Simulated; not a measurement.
# Charge state +1 of S_i (6-fold void) in CdS (P6_3mc), part 2 of 2

Wanted: the geometry of S_i (6-fold void) at charge +1 in CdS (P6_3mc), and the states that it brings. We take a cell of 72 host atoms with 1 S put in.

Plane-wave PAW DFT, r2SCAN; relaxation and single points of a defect supercell at fixed charge in a uniform background.

So far. Step 2 (Geometry, r2SCAN): Among the atoms that came to bonding distance: S60–S73 2.01 Å (from 2.72).

### Step 3. Single point on the relaxed structure

Level of this step: plane-wave PAW DFT, r2SCAN; single point of a charged defect supercell on the structure relaxed with r2SCAN; PAW set soft_1.

The relaxed structure is kept and the sampling changed to a 2×2×2 shifted mesh. This run also reports how far each state near the gap is spread, and the spin density at the nuclei.

The sampling is now a 2×2×2 shifted mesh.

The input, qp1_M1.point/input.yaml:

```yaml
crystal:
  checkpoint: "../qp1_M1.relax.run"
  host: checkpoint
total_charge: 1
basis:
  ecutwfc: 500
  xc_grid: 2
hamiltonian:
  xc: r2scan
  pseudopotentials: { kind: paw, paw: { folder: soft_1 } }
kpoints:
  mp_grid: { grid: [2, 2, 2], shift: [0.5, 0.5, 0.5] }
magnetization:
  spin_polarized: true
  initial_magnetization: 1
  spin_locking: { lock_magnetization: hard }
scf:
  occupations: { method: fermi_dirac, width: 0.01 }
  max_iter: 100
output:
  forces: true
  eigenvalues: true
  charged_corrections:
    epsilon: [6.29, 6.29, 6.38]
    static_epsilon: [9.82, 9.82, 10.49]
    defect_position: [0.666667, 0.666667, 0.09425]
  eigenstates: { localisation: true }
  populations: true
  efg: {}
checkpoint:
  read: "../qp1_M1.relax.run"
  write: "../qp1_M1.point.run"
  compress: false
  write_wavefunctions: false
  write_every: 100000
```

Started as:

```sh
$ dft run input.yaml --threads 5 --pin off --max-ram 37683MiB --backend cuda --events-out ev --progress --plain --runs-dir out
```

Numbers of over 12 decimals in the logs are rounded to 6 here.

Log:

```text
[...]
crystal.checkpoint: the structure is that of <dir>, a `relax` run, at its step 17: its result, under r2scan at a charge of 1 e; 73 atoms read, 0 with a starting moment; crystal.structure_sha256 for this input is
Cd: output.efg is read without spin–orbit coupling, which moves field gradients at and beside such atoms by some per cent and up to a factor of two; PAW files take it under magnetization.noncollinear and magnetization.spin_orbit
[...]
concurrent solve slots: 4 of 5 are kept, ahead of what memory takes: no pass of the eigensolver takes more rounds on 4
[...]
GPU FFT provider: cuFFT
GPU libraries: cuBLAS 13.8.2, cuFFT 12.4.0, cuSOLVER 12.3.4
Crystal: 73 atoms, lattice volume = 1829.072 Å³
Basis set: ecut = 500 eV, 46549 PW (Γ), exchange–correlation on 192×192×200 points (8 copies of the dense FFT grid, shifted against one another)
Bands: 566, of which v1, the nominal top of the filled ones, is band 471 counted from 1 (470 counted from 0)
Symmetry: 1 space group operations
[...]
k-points: 4 of 8 (time reversal used)
[...]
Stability of the state it starts from, as read at its close in the collinear treatment: not read, because the mixer in use, unlike msr1, does not test its closes by its own steps (another_mixer); its run was given moments
Starting moments: Σ|m| = 1 μB on 73 of 73 sites; this step starts from the density that it was given
[...]
GPU buffer pool allocated for 921600 grid points (all kernels)
[...]
SCF iter  12: F=-331235.483995 eV  HF=-331235.483995 eV  |F-HF|=3.37e-8  |Δ(HF+E_count)|=   5.75e-8  Δρ=3.75e-7 (↑3.14e-7 ↓3.75e-7)  dr2=6.97e-9  dr2_τ=5.10e-11  dr2_m=5.89e-10  M=1.000 μB ∫|m|=1.166 μB  ethr=2.97e-12  ⟨swp⟩=5.0  Hψ=13327  notcnv=0
SCF 1 converged in 12 iterations: F = -331235.483995 eV  dr2 = 6.97e-9
[...]
this state was not tested for a lower state beside it, because the mixer in use, unlike msr1, does not test its closes by its own steps (another_mixer; see scf.mixing.algorithm and scf.lower_state_search)
SCF converged after 12 iterations
Magnetization: 1.0000 μB (471.0000 up, 470.0000 down)
Absolute magnetization: 1.1660 μB (∫|ρ↑−ρ↓|, with the PAW one-centre terms)
[...]
Per-site moments (μB) at R_I (Å): [(0.000913801, 1.045986), (1.779400825181613e-5, 1.044556), (0.000355889, 1.044899), [... 70 left out ...]
Free energy (F): -331235.483995 eV
[...]
Internal energy: -331235.483995 eV  (E = F + TS)
E sigma→0 (E₀):  -331235.483995 eV
Fermi energy:    6.651996 (↑ 7.510785, ↓ 6.651466) eV
[...]
--- Forces (eV/Å), atoms counted from 1 ---
  atom   1  Cd    -0.00678428     0.00225135     0.00680687
  atom   2  Cd     0.01895792    -0.01268166     0.01425306
  [... 31 atoms left out ...]
  atom  34  Cd     0.01062030    -0.01005072     0.01632785
  [... 1 atom left out ...]
  atom  36  S      0.01136925    -0.00574145    -0.02279011
  [... 2 atoms left out ...]
  atom  39  S     -0.00542736     0.01897487    -0.00912633
  [... 1 atom left out ...]
  atom  41  Cd    -0.02075279     0.01067843     0.01705388
  [... 5 atoms left out ...]
  atom  47  S     -0.00940708     0.00979063    -0.01291542
  [... 10 atoms left out ...]
  atom  58  Cd     0.01460872    -0.00623941     0.00410555
  [... 7 atoms left out ...]
  atom  66  Cd     0.01648600    -0.01179620     0.01510520
  [... 1 atom left out ...]
  atom  68  S      0.01765648    -0.00645923    -0.01412679
  [... 2 atoms left out ...]
  atom  71  S     -0.02880507    -0.00641785    -0.01559639
  [... 1 atom left out ...]
  atom  73  S      0.02940071    -0.02501428    -0.01987699
  max |Σ_I F_I| component: 1.64e-2 eV/Å
--- PAW observables at the nuclei: V_zz in 10²¹ V/m², potentials from the cell's mean, atoms counted from 1 ---
  [... 66 lines on atoms farther from the defect left out ...]
  atom  34  Cd V_zz =    -1.116938   η = 0.4722   by run symmetry: allowed
            electrostatic potential = -7704.257170 V   contact ρ = 1092706.180275 e/Å³   contact ρ_s (e/Å³): all electrons -0.003440, valence -0.003173
  [... 2 lines on atoms farther from the defect left out ...]
  atom  36  S  V_zz =    -1.524931   η = 0.9620   by run symmetry: allowed
[...]
atom  39  S  V_zz =    +2.406314   η = 0.3963   by run symmetry: allowed
[...]
atom  41  Cd V_zz =    +1.371288   η = 0.5920   by run symmetry: allowed
[...]
atom  47  S  V_zz =    -0.226572   η = 0.5081   by run symmetry: allowed
[...]
atom  58  Cd V_zz =   +19.465383   η = 0.0828   by run symmetry: allowed
[...]
atom  66  Cd V_zz =    -1.977921   η = 0.8888   by run symmetry: allowed
[...]
atom  68  S  V_zz =    +2.091865   η = 0.3750   by run symmetry: allowed
[...]
atom  71  S  V_zz =    +2.480967   η = 0.6035   by run symmetry: allowed
[...]
atom  73  S  V_zz =   -19.443157   η = 0.8650   by run symmetry: allowed
[...]
F Makov-Payne    = n/a  (the rows are of the electrons' constant alone; dft place-levels tells what screens the charge)
[...]
--- Band table (eV; the first three rows and the last of 8) ---
[...]
[... further k-points left out ...]
--- Löwdin populations: 73 sites ---
  site symbol       q [e]    m [muB]
     0     Cd     18.7025     0.0008
     1     Cd     18.6960    -0.0000
  [... 31 atoms left out ...]
    33     Cd     18.6934    -0.0002
  [... 1 atom left out ...]
    35      S      7.0960     0.0122
  [... 2 atoms left out ...]
    38      S      7.0922     0.0051
  [... 1 atom left out ...]
    40     Cd     18.6956    -0.0004
  [... 5 atoms left out ...]
    46      S      7.1062    -0.0001
  [... 10 atoms left out ...]
    57     Cd     18.7052    -0.0002
  [... 7 atoms left out ...]
    65     Cd     18.6921    -0.0002
  [... 1 atom left out ...]
    67      S      7.0743     0.0479
  [... 2 atoms left out ...]
    70      S      7.0958    -0.0008
  [... 1 atom left out ...]
    72      S      6.3492     0.3752
  spilling = 0.007045 (of n_electrons = 941.000000)
```

Elapsed: 44 s, on 1 × NVIDIA H100 80GB HBM3 with 5 threads of AMD EPYC 7R13 (Zen 3), shared host; peak memory 6 GiB.

Under r2SCAN at a 2×2×2 shifted mesh the largest force component on this structure is 0.03 eV/Å.

States next to the filling edge at the first k-point, on the run's own zero (eigenstates.tsv). The participation number counts the atoms that a state is spread over, of 73; bands count from 0.

```
spin  band  energy (eV)  occupation  participation  largest share on  share
down   464        6.009        1.00           42.6               S15   0.05
down   465        6.032        1.00           48.1               S56   0.04
down   466        6.043        1.00           38.5               S15   0.05
down   467        6.183        1.00           47.0                S7   0.03
down   468        6.209        1.00           46.2                S8   0.04
down   469        6.358        1.00            7.3               S73   0.25
down   470        6.963        0.00            3.9               S60   0.39
down   471        9.131        0.00           71.1              Cd62   0.02
down   472        9.652        0.00           58.2              Cd33   0.04
down   473        9.700        0.00           64.1              Cd57   0.03
down   474        9.957        0.00           66.7              Cd58   0.03
  up   465        6.008        1.00           45.6               S40   0.05
  up   466        6.030        1.00           46.4               S56   0.04
  up   467        6.105        1.00           22.0               S73   0.13
  up   468        6.178        1.00           40.5               S60   0.07
  up   469        6.190        1.00           44.2               S73   0.05
  up   470        6.280        1.00           18.7               S60   0.14
  up   471        9.123        0.00           71.1              Cd62   0.02
  up   472        9.632        0.00           56.1              Cd33   0.04
  up   473        9.686        0.00           66.5              Cd57   0.04
  up   474        9.946        0.00           65.1              Cd58   0.03
  up   475       10.104        0.00           11.4               S60   0.21
```

Under r2SCAN at the first k-point of a 2×2×2 shifted mesh, the highest filled state is spin down, spread over 7 of 73 atoms, and the lowest empty one, 0.61 eV above it, is spin down, spread over 4 of 73 atoms.

Valence electrons by atom (Löwdin), nearest atoms first, with the excess over far atoms of the same element, which can also hold differences between inequivalent host sites (the log counts sites from 0):

```csv
atom,distance from the centre (Å),electrons,excess
S73,1.66,6.349,-0.757
Cd34,2.73,18.693,-0.003
Cd66,2.74,18.692,-0.005
S36,2.77,7.096,-0.010
S68,2.82,7.074,-0.032
Cd58,3.05,18.705,0.008
S47,3.22,7.106,0.000
S39,3.24,7.092,-0.014
```

The largest moments in the atoms' spheres: S60 0.22, S73 0.18, S63 0.04, S68 0.04, S20 0.01, S52 0.01 μB.

Contact couplings A = (2/3) μ0 ge μB gN μN ρs / (2S h), for each element's most abundant magnetic isotope:

```csv
atom,isotope,distance from the centre (Å),contact spin density (e/Å³),A (MHz)
Cd65,111Cd,3.38,-0.482,68.0
Cd58,111Cd,3.05,-0.389,54.9
Cd57,111Cd,5.58,-0.356,50.2
Cd33,111Cd,3.43,-0.319,45.1
S60,33S,3.29,0.639,32.5
S73,33S,1.66,0.495,25.2
S63,33S,5.37,0.204,10.4
Cd50,111Cd,6.49,-0.0729,10.3
S68,33S,2.82,0.180,9.2
Cd66,111Cd,2.74,-0.0627,8.8
```

From the caveats of place-levels on the r2SCAN run of this state at a 2×2×2 shifted mesh, each cut to its opening words:

- charge +1 (1 μB): flagged: stability check not made

### Step 4. What came out

| Property | Result |
| --- | --- |
| charge | +1 |
| total moment | 1.00 μB, locked in the input |
| energy gained in the first finished relaxation of this state as set up | 2.69 eV, from the start as set up |
| largest displacement from the places given at the start | 1.66 Å |
| neighbours of S73 | S 2.01, Cd 2.59, Cd 2.76, Cd 3.13, S 3.28, S 3.47 Å |
| correction by place-levels, image charge and alignment (r2SCAN) | 0.30 eV |
| highest filled state at the first k-point | spin down, spread over 7 of 73 atoms |
| lowest empty state at the first k-point | 0.61 eV above it, spin down, spread over 4 of 73 atoms |
| largest contact hyperfine coupling | 68 MHz (111Cd, Cd65) |

At charge +1 the cell relaxes by 2.69 eV from its start (a figure that depends in part on that start) in its first finished relaxation; after the last one (r2SCAN) atoms stand up to 1.66 Å from the places given at the start; at the first k-point the highest filled state is spread over 7 of 73 atoms and the lowest empty one lies 0.61 eV above it. place-levels (r2SCAN) holds charge +1 at 1 μB, and puts (+1/0) at 0.29 eV above the valence top, with a gap of 1.63 eV. The energy fell by 2.692 eV from the randomly displaced start; against the sites as typed, S73 ends farthest off, by 1.66 Å, once the mean shift is taken out. S73 ends 1.66 Å from where it was put, so the defect's name tells the start alone. Against a neutral run at the same places, place-levels reads the difference in charge as narrow (0.00 Å where it is widest against the cell, wide from 1.87 Å); the carrier so read can be that of either run. Keep in mind: r2SCAN makes the gap too small and tends to spread out bound carriers; spin–orbit coupling, which can matter with heavy atoms, is left out.

[Logs are printed without paths, hosts, clocks, repeated set-up lines and the standing remarks that a program may print on its own settings, such as how far it seeks lower states.]

[Hosts, paths, dates, database ids (printed as entryN), source tags and the programs' standing remarks are cut or masked in the printed files.]

[A defect's name tells the site on which it was built; relaxed atoms can leave that site.]

[For some hosts the program warned that the k-mesh of the response run may be too coarse for force constants and the static dielectric constant; such warnings are not shown here.]
